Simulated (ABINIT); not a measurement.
## A GW chain in ABINIT: GeS (Pnma)

Aim: the G0W0 gap of GeS (Pnma) on PBE, step by step.

Method: PBE and many-body steps on it, plane waves, in ABINIT 10.8.3.

**The experiments to reproduce.**

- Gap 1.78 eV: optical gap: neutral exciton X, direct transition at Gamma, polarized along armchair; exciton binding not added; photoluminescence and reflectance contrast; 5 K; bulk crystal (“Anisotropic Optical and Vibrational Properties of GeS”, 2021, pmc:8624986).

- Gap 1.778 eV: optical gap: free neutral exciton (X) energy extrapolated to 0 K, armchair polarized, from PL; temperature-dependent photoluminescence, O'Donnell fit; 0 K; bulk crystal (about 50 nm thick flake encapsulated in h-BN) (“Optical properties of orthorhombic germanium sulfide: Unveiling the Anisotropic Nature of Wannier Exciton”, 2023, arxiv:2305.00174).

This is a report of a sequence of runs, with most program output left out.

### Step 1. Starting point

The structure is orthorhombic, space group Pnma (No. 62). The conventional cell has a = 10.481 Å, b = 3.646 Å, c = 4.299 Å, α = 90.00°, β = 90.00°, γ = 90.00°. Nearest to Ge lie 3 S at 2.44 to 2.45 Å. Nearest to S lie 3 Ge at 2.44 to 2.45 Å. Farther neighbours and most contacts between anions are not listed.

The cell and positions come from the Crystallography Open Database and are kept as given unless a step says otherwise.

### Step 2. Ground state

This step: ABINIT 10.8.3; DFT, PBE, plane waves, norm-conserving pseudopotentials.

The ground-state density comes first.

The input, run.abi:

```
acell 3*1.0 Angstrom
rprim 
  10.481000000000 0.000000000000 0.000000000000
  0.000000000000 3.646000000000 0.000000000000
  0.000000000000 0.000000000000 4.299000000000
ntypat 2
znucl 32 16
natom 8
typat 1 1 1 1 2 2 2 2
xred 
  0.122100000000 0.250000000000 0.127700000000
  0.377900000000 0.750000000000 0.627700000000
  0.622100000000 0.250000000000 0.372300000000
  0.877900000000 0.750000000000 0.872300000000
  0.849500000000 0.250000000000 0.502300000000
  0.650500000000 0.750000000000 0.002300000000
  0.349500000000 0.250000000000 0.997700000000
  0.150500000000 0.750000000000 0.497700000000
pp_dirpath "pseudos"
pseudos "Ge.upf, S.upf"
ecut 56
ngkpt 2 6 6
nshiftk 1
shiftk 0 0 0
kptopt 1
chksymbreak 0
nband 64
occopt 1
tolvrs 1e-10
nstep 60
prtwf 0
optforces 0
optstress 0
indata_prefix "in"
outdata_prefix "out"
tmpdata_prefix "tmp"
```

Run with:

```console
$ OMP_NUM_THREADS=1 mpirun -n 16 abinit run.abi > log
```

It took 8.7 min on 16 MPI ranks of Arm Neoverse N1, shared host; peak memory 3.2 GiB.

Numbers from this step:

```yaml
total_energy: -31637.8958 eV
gap: 1.130 eV
k_of_the_valence_top: 0, 0, 0
k_of_the_conduction_bottom: 0, 0, 0
least_direct_gap: 1.130 eV
```

The gap is direct, at Γ.

### Step 3. Bands along the symmetry lines

Levels along a band path, at the cheap level, show where the edges lie and whether the meshes to come will hold them.

The input, run.abi:

```
acell 3*1.0 Angstrom
rprim 
  10.481000000000 0.000000000000 0.000000000000
  0.000000000000 3.646000000000 0.000000000000
  0.000000000000 0.000000000000 4.299000000000
ntypat 2
znucl 32 16
natom 8
typat 1 1 1 1 2 2 2 2
xred 
  0.122100000000 0.250000000000 0.127700000000
  0.377900000000 0.750000000000 0.627700000000
  0.622100000000 0.250000000000 0.372300000000
  0.877900000000 0.750000000000 0.872300000000
  0.849500000000 0.250000000000 0.502300000000
  0.650500000000 0.750000000000 0.002300000000
  0.349500000000 0.250000000000 0.997700000000
  0.150500000000 0.750000000000 0.497700000000
pp_dirpath "pseudos"
pseudos "Ge.upf, S.upf"
ecut 56
iscf -2
irdden 1
kptopt 0
nkpt 52
kpt 
  0.00000000 0.00000000 0.00000000
  0.12500000 0.00000000 0.00000000
  0.25000000 0.00000000 0.00000000
  0.37500000 0.00000000 0.00000000
  0.50000000 0.00000000 0.00000000
  0.50000000 0.12500000 0.00000000
  0.50000000 0.25000000 0.00000000
  0.50000000 0.37500000 0.00000000
  0.50000000 0.50000000 0.00000000
  0.37500000 0.50000000 0.00000000
  0.25000000 0.50000000 0.00000000
  0.12500000 0.50000000 0.00000000
  0.00000000 0.50000000 0.00000000
  0.00000000 0.37500000 0.00000000
  0.00000000 0.25000000 0.00000000
  0.00000000 0.12500000 0.00000000
  0.00000000 0.00000000 0.00000000
  0.00000000 0.00000000 0.12500000
  0.00000000 0.00000000 0.25000000
  0.00000000 0.00000000 0.37500000
  0.00000000 0.00000000 0.50000000
  0.12500000 0.00000000 0.50000000
  0.25000000 0.00000000 0.50000000
  0.37500000 0.00000000 0.50000000
  0.50000000 0.00000000 0.50000000
  0.50000000 0.12500000 0.50000000
  0.50000000 0.25000000 0.50000000
  0.50000000 0.37500000 0.50000000
  0.50000000 0.50000000 0.50000000
  0.37500000 0.50000000 0.50000000
  0.25000000 0.50000000 0.50000000
  0.12500000 0.50000000 0.50000000
  0.00000000 0.50000000 0.50000000
  0.00000000 0.37500000 0.50000000
  0.00000000 0.25000000 0.50000000
  0.00000000 0.12500000 0.50000000
  0.00000000 0.00000000 0.50000000
  0.50000000 0.00000000 0.00000000
  0.50000000 0.00000000 0.12500000
  0.50000000 0.00000000 0.25000000
  0.50000000 0.00000000 0.37500000
  0.50000000 0.00000000 0.50000000
  0.00000000 0.50000000 0.00000000
  0.00000000 0.50000000 0.12500000
  0.00000000 0.50000000 0.25000000
  0.00000000 0.50000000 0.37500000
  0.00000000 0.50000000 0.50000000
  0.50000000 0.50000000 0.00000000
  0.50000000 0.50000000 0.12500000
  0.50000000 0.50000000 0.25000000
  0.50000000 0.50000000 0.37500000
  0.50000000 0.50000000 0.50000000
istwfk *1
nband 63
nbdbuf 2
tolwfr 1e-08
nstep 40
prtwf 0
prtvol 0
indata_prefix "in"
outdata_prefix "out"
tmpdata_prefix "tmp"
```

The job ended after 7.6 min (16 MPI ranks; peak memory 2.9 GiB).

Numbers from this step:

```
gap                        : 1.130 eV
k of the valence top       : 0, 0, 0
k of the conduction bottom : 0, 0, 0
least direct gap           : 1.130 eV
```

The gap is 1.130 eV, as in the run before at this level.

Electronic bands along the path, in eV, zero at the top of the highest filled band:

```tsv
point	band 53	band 54	band 55	band 56	band 57	band 58	band 59	band 60
Γ	-1.66	-0.85	-0.84	0.00	1.13	2.58	2.79	3.06
halfway	-1.73	-1.43	-0.68	-0.09	1.78	2.48	2.63	2.94
X	-1.90	-1.90	-0.36	-0.36	2.42	2.42	2.63	2.63
halfway	-1.72	-1.72	-0.44	-0.44	1.87	1.87	2.94	2.94
S	-1.48	-1.48	-1.48	-1.48	1.84	1.84	1.84	1.84
halfway	-1.48	-1.48	-1.29	-1.29	1.68	1.68	1.72	1.72
Y	-1.45	-1.45	-1.11	-1.11	1.56	1.56	1.60	1.60
halfway	-1.86	-0.80	-0.59	-0.34	1.55	1.59	2.36	2.99
Γ	-1.66	-0.85	-0.84	0.00	1.13	2.58	2.79	3.06
halfway	-1.62	-1.04	-0.26	-0.08	1.53	1.90	2.46	2.80
Z	-0.95	-0.95	-0.18	-0.18	1.74	1.74	2.61	2.61
halfway	-0.81	-0.81	-0.20	-0.20	1.72	1.72	2.52	2.52
U	-0.73	-0.73	-0.21	-0.21	1.72	1.72	2.47	2.47
halfway	-1.48	-1.48	-1.16	-1.16	3.00	3.00	3.67	3.67
R	-1.44	-1.44	-1.44	-1.44	2.85	2.85	2.85	2.85
halfway	-1.87	-1.87	-1.32	-1.32	2.94	2.94	3.13	3.13
T	-2.17	-2.17	-1.38	-1.38	3.16	3.16	3.33	3.33
halfway	-1.51	-1.51	-0.67	-0.67	2.08	2.08	3.59	3.59
Z	-0.95	-0.95	-0.18	-0.18	1.74	1.74	2.61	2.61
jump to X	-1.90	-1.90	-0.36	-0.36	2.42	2.42	2.63	2.63
halfway	-1.17	-1.17	-0.62	-0.62	2.25	2.25	2.69	2.69
U	-0.73	-0.73	-0.21	-0.21	1.72	1.72	2.47	2.47
jump to Y	-1.45	-1.45	-1.11	-1.11	1.56	1.56	1.60	1.60
halfway	-2.10	-2.10	-0.89	-0.89	1.71	1.71	3.12	3.12
T	-2.17	-2.17	-1.38	-1.38	3.16	3.16	3.33	3.33
jump to S	-1.48	-1.48	-1.48	-1.48	1.84	1.84	1.84	1.84
```

### Step 4. Empty states on the mesh, 1×4×4 mesh, 180 bands

The sums over transitions need many empty states on a uniform mesh; this step solves for them.

The input, run.abi:

```
acell 3*1.0 Angstrom
rprim 
  10.481000000000 0.000000000000 0.000000000000
  0.000000000000 3.646000000000 0.000000000000
  0.000000000000 0.000000000000 4.299000000000
ntypat 2
znucl 32 16
natom 8
typat 1 1 1 1 2 2 2 2
xred 
  0.122100000000 0.250000000000 0.127700000000
  0.377900000000 0.750000000000 0.627700000000
  0.622100000000 0.250000000000 0.372300000000
  0.877900000000 0.750000000000 0.872300000000
  0.849500000000 0.250000000000 0.502300000000
  0.650500000000 0.750000000000 0.002300000000
  0.349500000000 0.250000000000 0.997700000000
  0.150500000000 0.750000000000 0.497700000000
pp_dirpath "pseudos"
pseudos "Ge.upf, S.upf"
ecut 56
ngkpt 1 4 4
nshiftk 1
shiftk 0 0 0
kptopt 1
chksymbreak 0
iscf -2
irdden 1
istwfk *1
nband 180
nbdbuf 16
tolwfr 1e-09
nstep 60
prtvol 0
indata_prefix "in"
outdata_prefix "out"
tmpdata_prefix "tmp"
```

Run with:

```console
$ OMP_NUM_THREADS=1 mpirun -n 9 abinit run.abi > log
```

The job ended after 7.1 min (9 MPI ranks; peak memory 1.6 GiB).

Numbers from this step:

* gap: 1.130 eV
* k of the valence top: 0, 0, 0
* k of the conduction bottom: 0, 0, 0
* least direct gap: 1.130 eV
* k points computed: 9
* lowest point of the top converged band, above the valence top: 34.99 eV

On this mesh the gap is 1.130 eV.

### Step 5. Screening, 1×4×4 mesh, 164 bands, screening to 106.1 eV

The RPA dielectric matrix is built and inverted for each q.

This step: RPA screening on PBE, plane waves, norm-conserving pseudopotentials.

Changes to run.abi since step 4:

```diff
@@ -26,10 +26,11 @@
 chksymbreak 0
-iscf -2
-irdden 1
 istwfk *1
-nband 180
-nbdbuf 16
-tolwfr 1e-09
-nstep 60
-prtvol 0
+occopt 1
+irdwfk 1
+optdriver 3
+nband 164
+ecuteps 3.9
+inclvkb 2
+awtr 1
+symchi 1
 indata_prefix "in"
```

Run with:

```console
$ OMP_NUM_THREADS=1 mpirun -n 16 abinit run.abi > log
```

It took 7.4 min on 16 MPI ranks; peak memory 20 GiB.

Numbers from this step:

```
ε∞ with local fields, on this mesh, along the program's q direction : 11.83
the same without local fields                                       : 13.67
plasma frequency                                                    : 30.66 eV
plane waves in the screening matrix                                 : 393
```

Local fields lower ε∞ by 13 %. On a Γ-centred mesh this coarse the value itself is usually too large, while a short band sum pulls it down.

### Step 6. Self-energy, 1×4×4 mesh, 164 bands, screening to 106.1 eV

The self-energy is evaluated for the states that the input lists, and the levels follow from it, in one-shot runs by the linearised quasiparticle equation.

This step: G0W0 on PBE, plane waves, norm-conserving pseudopotentials.

Changes to run.abi since step 5:

```diff
@@ -29,8 +29,15 @@
 irdwfk 1
-optdriver 3
+optdriver 4
 nband 164
+gwcalctyp 0
+ecutsigx 56
+symsigma 1
+nkptgw 1
+kptgw 
+  0.0000000000 0.0000000000 0.0000000000
+bdgw 
+  55 58
 ecuteps 3.9
-inclvkb 2
-awtr 1
-symchi 1
+irdscr 1
+ppmodel 1
 indata_prefix "in"
```

Run time: 20 s. Hardware: 16 MPI ranks; peak memory 7.9 GiB.

This step gave:

- G0W0 gap on the points computed: 1.674 eV
- starting gap on the mesh: 1.130 eV
- k of the valence top: 0, 0, 0
- k of the conduction bottom: 0, 0, 0
- Z at the valence top: 0.777
- Z at the conduction bottom: 0.795
- least direct G0W0 gap on the computed points: 1.674 eV

The gap on the mesh goes from 1.13 eV to 1.67 eV, a correction of +0.54 eV.

Limits: finite bands, cutoff and mesh; no spin-orbit coupling; coarse k mesh. v1 is the top filled band, c1 the lowest empty one. Levels before and after the correction, in eV, zero at the valence-band top of each column:

```tsv
	conduction bottom	valence top
Kohn-Sham	1.13	0.00
G0W0	1.67	0.00
```

```tsv
	level	energy (eV)
Kohn-Sham	Γ v2	-0.840
Kohn-Sham	Γ v1	0.000
Kohn-Sham	Γ c1	1.130
Kohn-Sham	Γ c2	2.581
G0W0	Γ v2	-0.963
G0W0	Γ v1	0.000
G0W0	Γ c1	1.674
G0W0	Γ c2	3.092
```

### Step 7. Where the time went

Times are wall times on the hardware named with each run, good to a factor of about two.

```tsv
step	time	share	memory (GiB)
ground state	8.7 min	28 %	3.2
bands along the symmetry lines	7.6 min	25 %	2.9
empty states on the mesh	7.1 min	23 %	1.6
screening	7.4 min	24 %	20
self-energy	20 s	1 %	7.9
```

### Step 8. What came out

| Quantity | Value |
| --- | --- |
| PBE gap | 1.13 eV, direct |
| G0W0 gap on the mesh | 1.67 eV |
| GW settings | 1×4×4 mesh, 164 bands, screening to 106.1 eV, Godby-Needs plasmon pole |
| known limits | not at the basis limit; no spin-orbit coupling; coarse k mesh |

G0W0 moves the gap on the mesh from 1.13 eV to 1.67 eV (+0.54 eV), with Z of 0.78 and 0.80 at the edges. Local fields lower the RPA ε∞ on this mesh from 13.67 to 11.83; a Γ-centred mesh this coarse tends to raise both, most where the direct gap is narrow, while a short band sum lowers them. Only 1 of the mesh's irreducible points was corrected, so a valley elsewhere could overtake. Against experiment, by G0W0@PBE: the direct gap of 1.67 eV lies −0.11 eV from the measured 1.78 eV (exciton, 5 K, 2021); the direct gap of 1.67 eV lies −0.10 eV from the measured 1.778 eV (exciton, 0 K, encapsulated, 2023). An exciton line or allowed optical edge lies below the quasiparticle gap by the binding energy; a forbidden edge can push the onset above it. The calculation has static nuclei and no excitons; a measured gap holds zero-point and thermal motion, which mostly lowers it. Bands and cutoff are finite, so the gap is not at the basis limit. The miss can reach some tenths of an eV and take either sign; the mesh is an error of its own. In the G0W0 run levels were corrected at 1 k point alone, so a gap called «on the mesh» is the least over those, and an edge elsewhere would be missed. The 1×4×4 mesh is coarse for this cell, which bears on the long-range parts of exchange and screening. The many-body steps are scalar-relativistic: spin-orbit coupling is not in them.

[Paths, hosts, dates, memory and timing lines, banners, echoed tables and standing remarks are left out of the program output.]

[Logs are printed without paths, hosts, clocks, repeated set-up lines and the standing remarks that a program may print on its own settings, such as how far it seeks lower states.]

[Runs of the session that timed out or met a known fault of the program may be left out.]

[Hosts, paths, dates, database ids (printed as entryN), source tags and the programs' standing remarks are cut or masked in the printed files.]

[G0W0 gaps are taken among the corrected bands and points alone; a level outside them can change the order at an edge.]

[Where the unnamed code stands beside ABINIT at settings called matched, ABINIT's density can come from a denser mesh and the files from another edition; pairs whose starting gaps differed by over 0.03 eV were left out, so agreement reads better than it is.]
